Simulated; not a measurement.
# TaC (Fm-3m): thermal expansion from first principles, part 2 of 2

How much does TaC expand with temperature?

DFT PBEsol, scalar-relativistic, plane waves, PAW; PAW set soft_1.

So far. Step 2 (A first coarse run): The start is under -1.4 GPa at this level and looks like a metal on this mesh. Step 4 (Relaxing to small residual forces and stress): The residual pressure is 1.1e-4 GPa, small enough for phonons. The relaxed cell has a = 4.440 Å (conventional setting).

The database entry behind the starting cell differs from later determinations by our own check (0.1 to 0.3 % short, probably kX units), so it need not match the best structure at ambient conditions.

### Step 5. Phonons on strained cells

Thermal expansion follows from how the free energy of the vibrations (and of the electrons in a metal) changes with strain, so the program makes strained cells, their phonons and a fit in one run.

input.yaml

```yaml
crystal:
  lattice:
    - [0.0, 2.2197613896, 2.2197613896]
    - [2.2197613896, 0.0, 2.2197613896]
    - [2.2197613896, 2.2197613896, 0.0]
  atoms:
    - { symbol: Ta, position: [0.0, 0.0, 0.0] }
    - { symbol: C, position: [0.5, 0.5, 0.5] }
kpoints:
  mp_grid: { grid: [16, 16, 16] }
hamiltonian:
  xc: pbesol
  pseudopotentials: { kind: paw, paw: { folder: soft_1 }, xc_functional: pbe }
scf:
  occupations: { method: methfessel_paxton, width: 0.2 }
  lower_state_search: "off"
output:
  eigenvalues: true
phonons:
  method: dfpt
  qmesh: [4, 4, 4]
  temperatures: { t_max: 1200.0, t_step: 50 }
  thermal_expansion: {}
```

Started as:

```
$ dft run input.yaml --threads 8 --pin off --max-ram 16384MiB --backend cpu --events-out ev --progress --plain --runs-dir out
```

Numbers of over 12 decimals in the logs are rounded to 6 here.

The program printed:

```text
[...]
Crystal: 2 atoms, lattice volume = 21.875 Å³
Basis set: ecut = 487.2 eV, 531 PW (Γ), exchange–correlation on 48×48×48 points (8 copies of the dense FFT grid, shifted against one another)
Bands: 13, of which v1, the nominal top of the filled ones, is band 9 counted from 1 (8 counted from 0)
Symmetry: 48 space group operations
[...]
k-points: 145 of 4096
[...]
SCF iter   1: F=—  HF=-10056.308634 eV  |F-HF|=—  |Δ(HF+E_count)|=         —  Δρ=1.03e-1  dr2=3.29e0  ethr=3.10e-3  ⟨swp⟩=5.0  Hψ=9227  notcnv=0
[...]
SCF iter   9: F=-10055.464820 eV  HF=-10055.464820 eV  |F-HF|=5.46e-12  |Δ(HF+E_count)|=  6.18e-11  S|Δr|=    0.00e0  Δρ=8.67e-8  dr2=1.31e-12  ethr=1.00e-12  ⟨swp⟩=7.0  Hψ=8154  notcnv=0
SCF 1 converged in 9 iterations: F = -10055.464820 eV  dr2 = 1.31e-12
[...]
relax step   1: F+E_penalty+E_count = -10055.46482003 eV  Δ(F+E_penalty+E_count) = +0.000e0 eV  max|allowed force component| = 2.511e-29 eV/Å  Δτ_max = 0.0000 Å  (9 SCF iters, accepted)
SCF converged after 9 iterations
[...]
Free energy (F): -10055.464820 eV
[...]
Internal energy: -10055.467823 eV  (E = F + TS)
E sigma→0 (E₀):  -10055.465571 eV
Entropy (-TS):   0.003003 eV (1.502 meV/atom)
Fermi energy:    19.955689 eV
[...]
--- Stress (GPa, compression-positive) ---
       -0.027982      -0.000000       0.000000
       -0.000000      -0.027982      -0.000000
       -0.000000       0.000000      -0.027982
  P = ⅓ Tr σ = -0.0280 GPa (-0.280 kbar)
--- Band table (eV; the first three rows and the last of 145) ---
  k-point 0: bands = [... 5 lower, 18.6174, 18.6174, 18.6174, 19.5118, 19.5118, 19.5118, 20.6527, 20.6527]
  k-point 1: bands = [... 5 lower, 18.0206, 18.3708, 18.3708, 19.1314, 19.1314, 19.8722, 21.5024, 21.5024]
  k-point 2: bands = [... 5 lower, 16.9869, 17.5004, 17.5004, 19.2967, 19.2967, 20.2901, 22.8646, 22.8646]
  k-point 144: bands = [... 5 lower, 14.6480, 14.9672, 14.9672, 21.6222, 21.6222, 24.1829, 25.0305, 26.5323]
── thermal expansion: 3 new cells, 3 in all ──
thermal expansion: relaxation of cell 2
thermal expansion: relaxation of cell 3
── thermal expansion: 2 new cells, 5 in all ──
thermal expansion: relaxation of cell 4
thermal expansion: electrons of cell 4
thermal expansion: phonons of cell 4
thermal expansion, phonons of cell 4: automatic band count: the SCF goes on with 17 bands, as 13 were too few: they end inside the smearing window of the response
thermal expansion: relaxation of cell 5
thermal expansion: electrons of cell 1
thermal expansion: electrons of cell 2
thermal expansion: electrons of cell 3
thermal expansion: electrons of cell 5
thermal expansion: phonons of cell 5
[...]
── thermal expansion: 5 new cells, 10 in all ──
thermal expansion: relaxation of cell 6
thermal expansion: relaxation of cell 7
thermal expansion: relaxation of cell 8
thermal expansion: relaxation of cell 9
thermal expansion: relaxation of cell 10
thermal expansion: electrons of cell 6
thermal expansion: electrons of cell 7
thermal expansion: electrons of cell 8
thermal expansion: electrons of cell 9
thermal expansion: electrons of cell 10
thermal expansion: phonons of cell 6
[...]
thermal expansion: phonons of cell 7
[...]
--- Relaxed structure (1 steps of the walk, 1 accepted, 0 SCFs on fresh bases) ---
  F+E_penalty+E_count = -10055.46482003 eV   max|allowed force component| = 2.511e-29 eV/Å
  atoms:
    - { symbol: Ta, position: [0.0, 0.0, 0.0] }
    - { symbol: C, position: [0.500000, 0.500000, 0.500000] }
--- Thermal expansion: 10 cells in 3 rounds, 0 GPa ---
  no lower state was looked for at cell 4: scf.lower_state_search: off
  without vibrations: a 3.13913, b 3.13913, c 3.13913 Å, V 21.8732 Å³, B 345.12 GPa
  at 0 K: a 3.14443, b 3.14443, c 3.14443 Å, V 21.9842 Å³, B 339.51 GPa
  zero-point expansion: a +0.169, b +0.169, c +0.169, V +0.507 %
      T/K        a/Å        b/Å        c/Å       V/Å³ | expansion of a, b, c, V (1e-6/K)   | that of V in the mean from 25 °C | C_P, C_V (J/mol K of the cell) | B_T, B_S (GPa)
     0.00    3.14443    3.14443    3.14443    21.9842 |    0.00    0.00    0.00    0.00 |    9.80 |     0.000     0.000 |   339.51   339.51
   150.00    3.14535    3.14535    3.14535    22.0034 |    3.68    3.68    3.68   11.04 |   13.82 |    24.106    24.024 |   337.04   338.18
   298.15    3.14750    3.14750    3.14750    22.0486 |    5.39    5.39    5.39   16.17 |       - |    37.278    36.934 |   332.20   335.30
   400.00    3.14934    3.14934    3.14934    22.0874 |    6.08    6.08    6.08   18.24 |   17.30 |    42.417    41.836 |   328.34   332.90
   550.00    3.15238    3.15238    3.15238    22.1513 |    6.70    6.70    6.70   20.11 |   18.50 |    46.653    45.696 |   322.28   329.03
   700.00    3.15565    3.15565    3.15565    22.2204 |    7.13    7.13    7.13   21.38 |   19.40 |    49.080    47.727 |   315.92   324.87
   850.00    3.15911    3.15911    3.15911    22.2936 |    7.47    7.47    7.47   22.41 |   20.14 |    50.730    48.957 |   309.29   320.49
  1000.00    3.16273    3.16273    3.16273    22.3703 |    7.79    7.79    7.79   23.36 |   20.79 |    52.018    49.794 |   302.41   315.91
  1150.00    3.16650    3.16650    3.16650    22.4504 |    8.10    8.10    8.10   24.30 |   21.39 |    53.132    50.421 |   295.28   311.16
  1200.00    3.16779    3.16779    3.16779    22.4779 |    8.21    8.21    8.21   24.62 |   21.59 |    53.483    50.601 |   292.85   309.53
  the static fit leaves 0.001 meV an atom of the energies and, of the stresses, 0.000 GPa of each cell's largest along a strain (root mean squares over the cells), whose Pulay part it has at -0.016 GPa
  vibrations' free energy: its fit passes through its cells
  the electrons' free energy at temperature is in it; its fit leaves 0.0001 meV an atom at the most
  free energies summed between the sampled wave vectors
  estimated error of the fitted expansion in any direction: up to 0.016e-6/K, at 1200 K, with few degrees of freedom (an estimate, not a bound: it was exceeded on models of known expansion)
  by sums over the sampled wave vectors an expansion of the volume parts by up to 0.24e-6/K
  by a static energy of one degree less an expansion of the volume parts by up to 0.01e-6/K
```

Elapsed: 14 min, on 8 threads of Arm Neoverse V1, shared host; peak memory 3.7 GiB; 1.7 h of CPU time.

This step gave:

* pressure: -0.02798 GPa
* volume expansion coefficient at 298 K: 16.18 1e-6/K
* C_P at 298 K: 18.64 J/mol-atom/K
* entropy at 298 K: 20.77 J/mol-atom/K
* isothermal bulk modulus at 298 K: 332.2 GPa
* Grüneisen parameter at 298 K: 1.932
* volume at 298 K: 11.02 Å³/atom
* principal linear expansion coefficients at 298 K: 5.392, 5.392, 5.392 1e-6/K

Strained cells of the study; zero-point energy where phonons were solved; the pressures are stresses at a fixed cutoff and can carry an offset from the finite basis. Expansion cells, by row:

```tsv
cell	|a| (Å)	|b| (Å)	|c| (Å)	V (Å³/atom)	E - E_lowest (meV/atom)	pressure, compression positive (GPa)	gap (eV)	zero-point energy (meV/atom)
1	3.139	3.139	3.139	10.94	0	-0.044	-	-
2	3.164	3.164	3.164	11.2	6.66	-7.887	-	-
3	3.114	3.114	3.114	10.68	6.803	8.626	-	-
4	3.139	3.139	3.139	10.94	0	-0.088	-	71.29
5	3.155	3.155	3.155	11.1	2.681	-5.088	-	69.52
6	3.165	3.165	3.165	11.2	6.798	-7.965	-	68.44
7	3.177	3.177	3.177	11.34	15.07	-11.61	-	67.02
8	3.108	3.108	3.108	10.62	10.63	10.9	-	-
9	3.124	3.124	3.124	10.78	2.592	5.235	-	-
10	3.196	3.196	3.196	11.55	33.34	-16.72	-	-
```

Quasi-harmonic; a, b, c are the run's own cell vectors. Expansion, by row:

```tsv
T (K)	a (Å)	b (Å)	c (Å)	alpha (deg)	beta (deg)	gamma (deg)	cell volume (Å³/cell)	alpha_a (1e-6/K)	alpha_b (1e-6/K)	alpha_c (1e-6/K)	alpha_V (1e-6/K)	C_P (J/mol-atom/K)	C_V (J/mol-atom/K)	S (J/mol-atom/K)	B_T (GPa)	B_S (GPa)	Grueneisen	extrapolation	fit error (1e-6/K)
0	3.144	3.144	3.144	60	60	60	21.98	0	0	0	0	0	0	0	339.5	339.5	-	0	0
50	3.144	3.144	3.144	60	60	60	21.99	1.27	1.27	1.27	3.81	3.941	3.939	1.399	339.3	339.4	2.172	0	0
100	3.145	3.145	3.145	60	60	60	21.99	2.87	2.87	2.87	8.62	9.187	9.17	6.007	338.3	338.9	2.106	0	0
150	3.145	3.145	3.145	60	60	60	22	3.68	3.68	3.68	11.04	12.05	12.01	10.29	337	338.2	2.053	0	0
200	3.146	3.146	3.146	60	60	60	22.02	4.36	4.36	4.36	13.07	14.63	14.56	14.12	335.6	337.3	1.998	0	0
250	3.147	3.147	3.147	60	60	60	22.03	4.94	4.94	4.94	14.81	16.89	16.77	17.64	333.9	336.3	1.957	0	0
298.1	3.147	3.147	3.147	60	60	60	22.05	5.39	5.39	5.39	16.17	18.64	18.47	20.77	332.2	335.3	1.932	0	0
300	3.148	3.148	3.148	60	60	60	22.05	5.41	5.41	5.41	16.22	18.7	18.52	20.88	332.1	335.2	1.931	0	0
350	3.148	3.148	3.148	60	60	60	22.07	5.78	5.78	5.78	17.34	20.11	19.88	23.87	330.3	334.1	1.914	0	0
400	3.149	3.149	3.149	60	60	60	22.09	6.08	6.08	6.08	18.24	21.21	20.92	26.63	328.3	332.9	1.904	0	0.01
450	3.15	3.15	3.15	60	60	60	22.11	6.32	6.32	6.32	18.97	22.07	21.72	29.18	326.4	331.6	1.898	0	0.01
500	3.151	3.151	3.151	60	60	60	22.13	6.53	6.53	6.53	19.59	22.76	22.35	31.55	324.3	330.4	1.894	0	0.01
550	3.152	3.152	3.152	60	60	60	22.15	6.7	6.7	6.7	20.11	23.33	22.85	33.74	322.3	329	1.892	0	0.01
600	3.153	3.153	3.153	60	60	60	22.17	6.86	6.86	6.86	20.58	23.8	23.25	35.79	320.2	327.7	1.892	0	0.01
650	3.155	3.155	3.155	60	60	60	22.2	7	7	7	21	24.2	23.59	37.72	318.1	326.3	1.893	0	0.01
700	3.156	3.156	3.156	60	60	60	22.22	7.13	7.13	7.13	21.38	24.54	23.86	39.52	315.9	324.9	1.894	0	0.01
750	3.157	3.157	3.157	60	60	60	22.24	7.25	7.25	7.25	21.74	24.84	24.1	41.22	313.7	323.4	1.896	0	0.01
800	3.158	3.158	3.158	60	60	60	22.27	7.36	7.36	7.36	22.09	25.12	24.3	42.84	311.5	322	1.898	0	0
850	3.159	3.159	3.159	60	60	60	22.29	7.47	7.47	7.47	22.41	25.36	24.48	44.37	309.3	320.5	1.901	0	0
900	3.16	3.16	3.16	60	60	60	22.32	7.58	7.58	7.58	22.74	25.59	24.63	45.82	307	319	1.904	0	0.01
950	3.162	3.162	3.162	60	60	60	22.34	7.68	7.68	7.68	23.05	25.81	24.77	47.21	304.7	317.5	1.908	0	0.01
1000	3.163	3.163	3.163	60	60	60	22.37	7.79	7.79	7.79	23.36	26.01	24.9	48.54	302.4	315.9	1.912	0	0.01
1050	3.164	3.164	3.164	60	60	60	22.4	7.89	7.89	7.89	23.68	26.2	25.01	49.81	300.1	314.4	1.915	0	0.01
1100	3.165	3.165	3.165	60	60	60	22.42	8	8	8	23.99	26.39	25.11	51.04	297.7	312.8	1.92	0	0.01
1150	3.167	3.167	3.167	60	60	60	22.45	8.1	8.1	8.1	24.3	26.57	25.21	52.22	295.3	311.2	1.924	0	0.01
1200	3.168	3.168	3.168	60	60	60	22.48	8.21	8.21	8.21	24.62	26.74	25.3	53.35	292.9	309.5	1.929	0	0.02
```

Table of expansion coefficient by temperature; values in 1e-6/K:

```tsv
temperature (K)	volume	principal 1
0	0	0
50	3.81	1.27
100	8.62	2.87
150	11.0	3.68
200	13.1	4.36
250	14.8	4.94
298	16.2	5.39
300	16.2	5.41
350	17.3	5.78
400	18.2	6.08
450	19.0	6.32
500	19.6	6.53
550	20.1	6.7
600	20.6	6.86
650	21	7
700	21.4	7.13
750	21.7	7.25
800	22.1	7.36
850	22.4	7.47
900	22.7	7.58
950	23.1	7.68
1000	23.4	7.79
1050	23.7	7.89
1100	24.0	8
1150	24.3	8.1
1200	24.6	8.21
```

At 298 K the volume expansion is 16.2 × 10⁻⁶/K and B_T is 332 GPa. The program raised the cutoff to 487.2 eV by itself: with no cutoff typed, the study takes about 1.16 times the default for its relaxations and scales it with the volume for the phonons.

### Step 6. What came out

| Property | Result |
| --- | --- |
| settings of these figures | PBEsol, 487.2 eV, k 16×16×16, q 4×4×4 |
| volume expansion coefficient at 298 K | 16.18 1e-6/K |
| C_P at 298 K | 18.64 J/mol-atom/K |
| entropy at 298 K | 20.77 J/mol-atom/K |
| isothermal bulk modulus at 298 K | 332.2 GPa |
| Grüneisen parameter at 298 K | 1.932 |
| volume at 298 K | 11.02 Å³/atom |
| principal linear expansion coefficients at 298 K | 5.392, 5.392, 5.392 1e-6/K |

In words: Near room temperature TaC expands by 16.2 × 10⁻⁶/K in volume by PBEsol, with C_P = 18.6 J/(mol K) per mole of atoms and B_T = 332 GPa. C_P at room temperature is 75 % of the classical 3R an atom, so the stiffest modes are still partly frozen out. In this metal the study includes the electrons' free energy, which adds a term that grows with temperature, so the heat capacities need not level off at 3R. The PAW files were made for PBE and are used here under another functional, for which the program regenerates the frozen cores.

[Logs are printed without paths, hosts, clocks, repeated set-up lines and the standing remarks that a program may print on its own settings, such as how far it seeks lower states.]

[Hosts, paths, dates, database ids (printed as entryN), source tags and the programs' standing remarks are cut or masked in the printed files.]

[A step with changed settings may run another functional than the one named; its input shows which.]
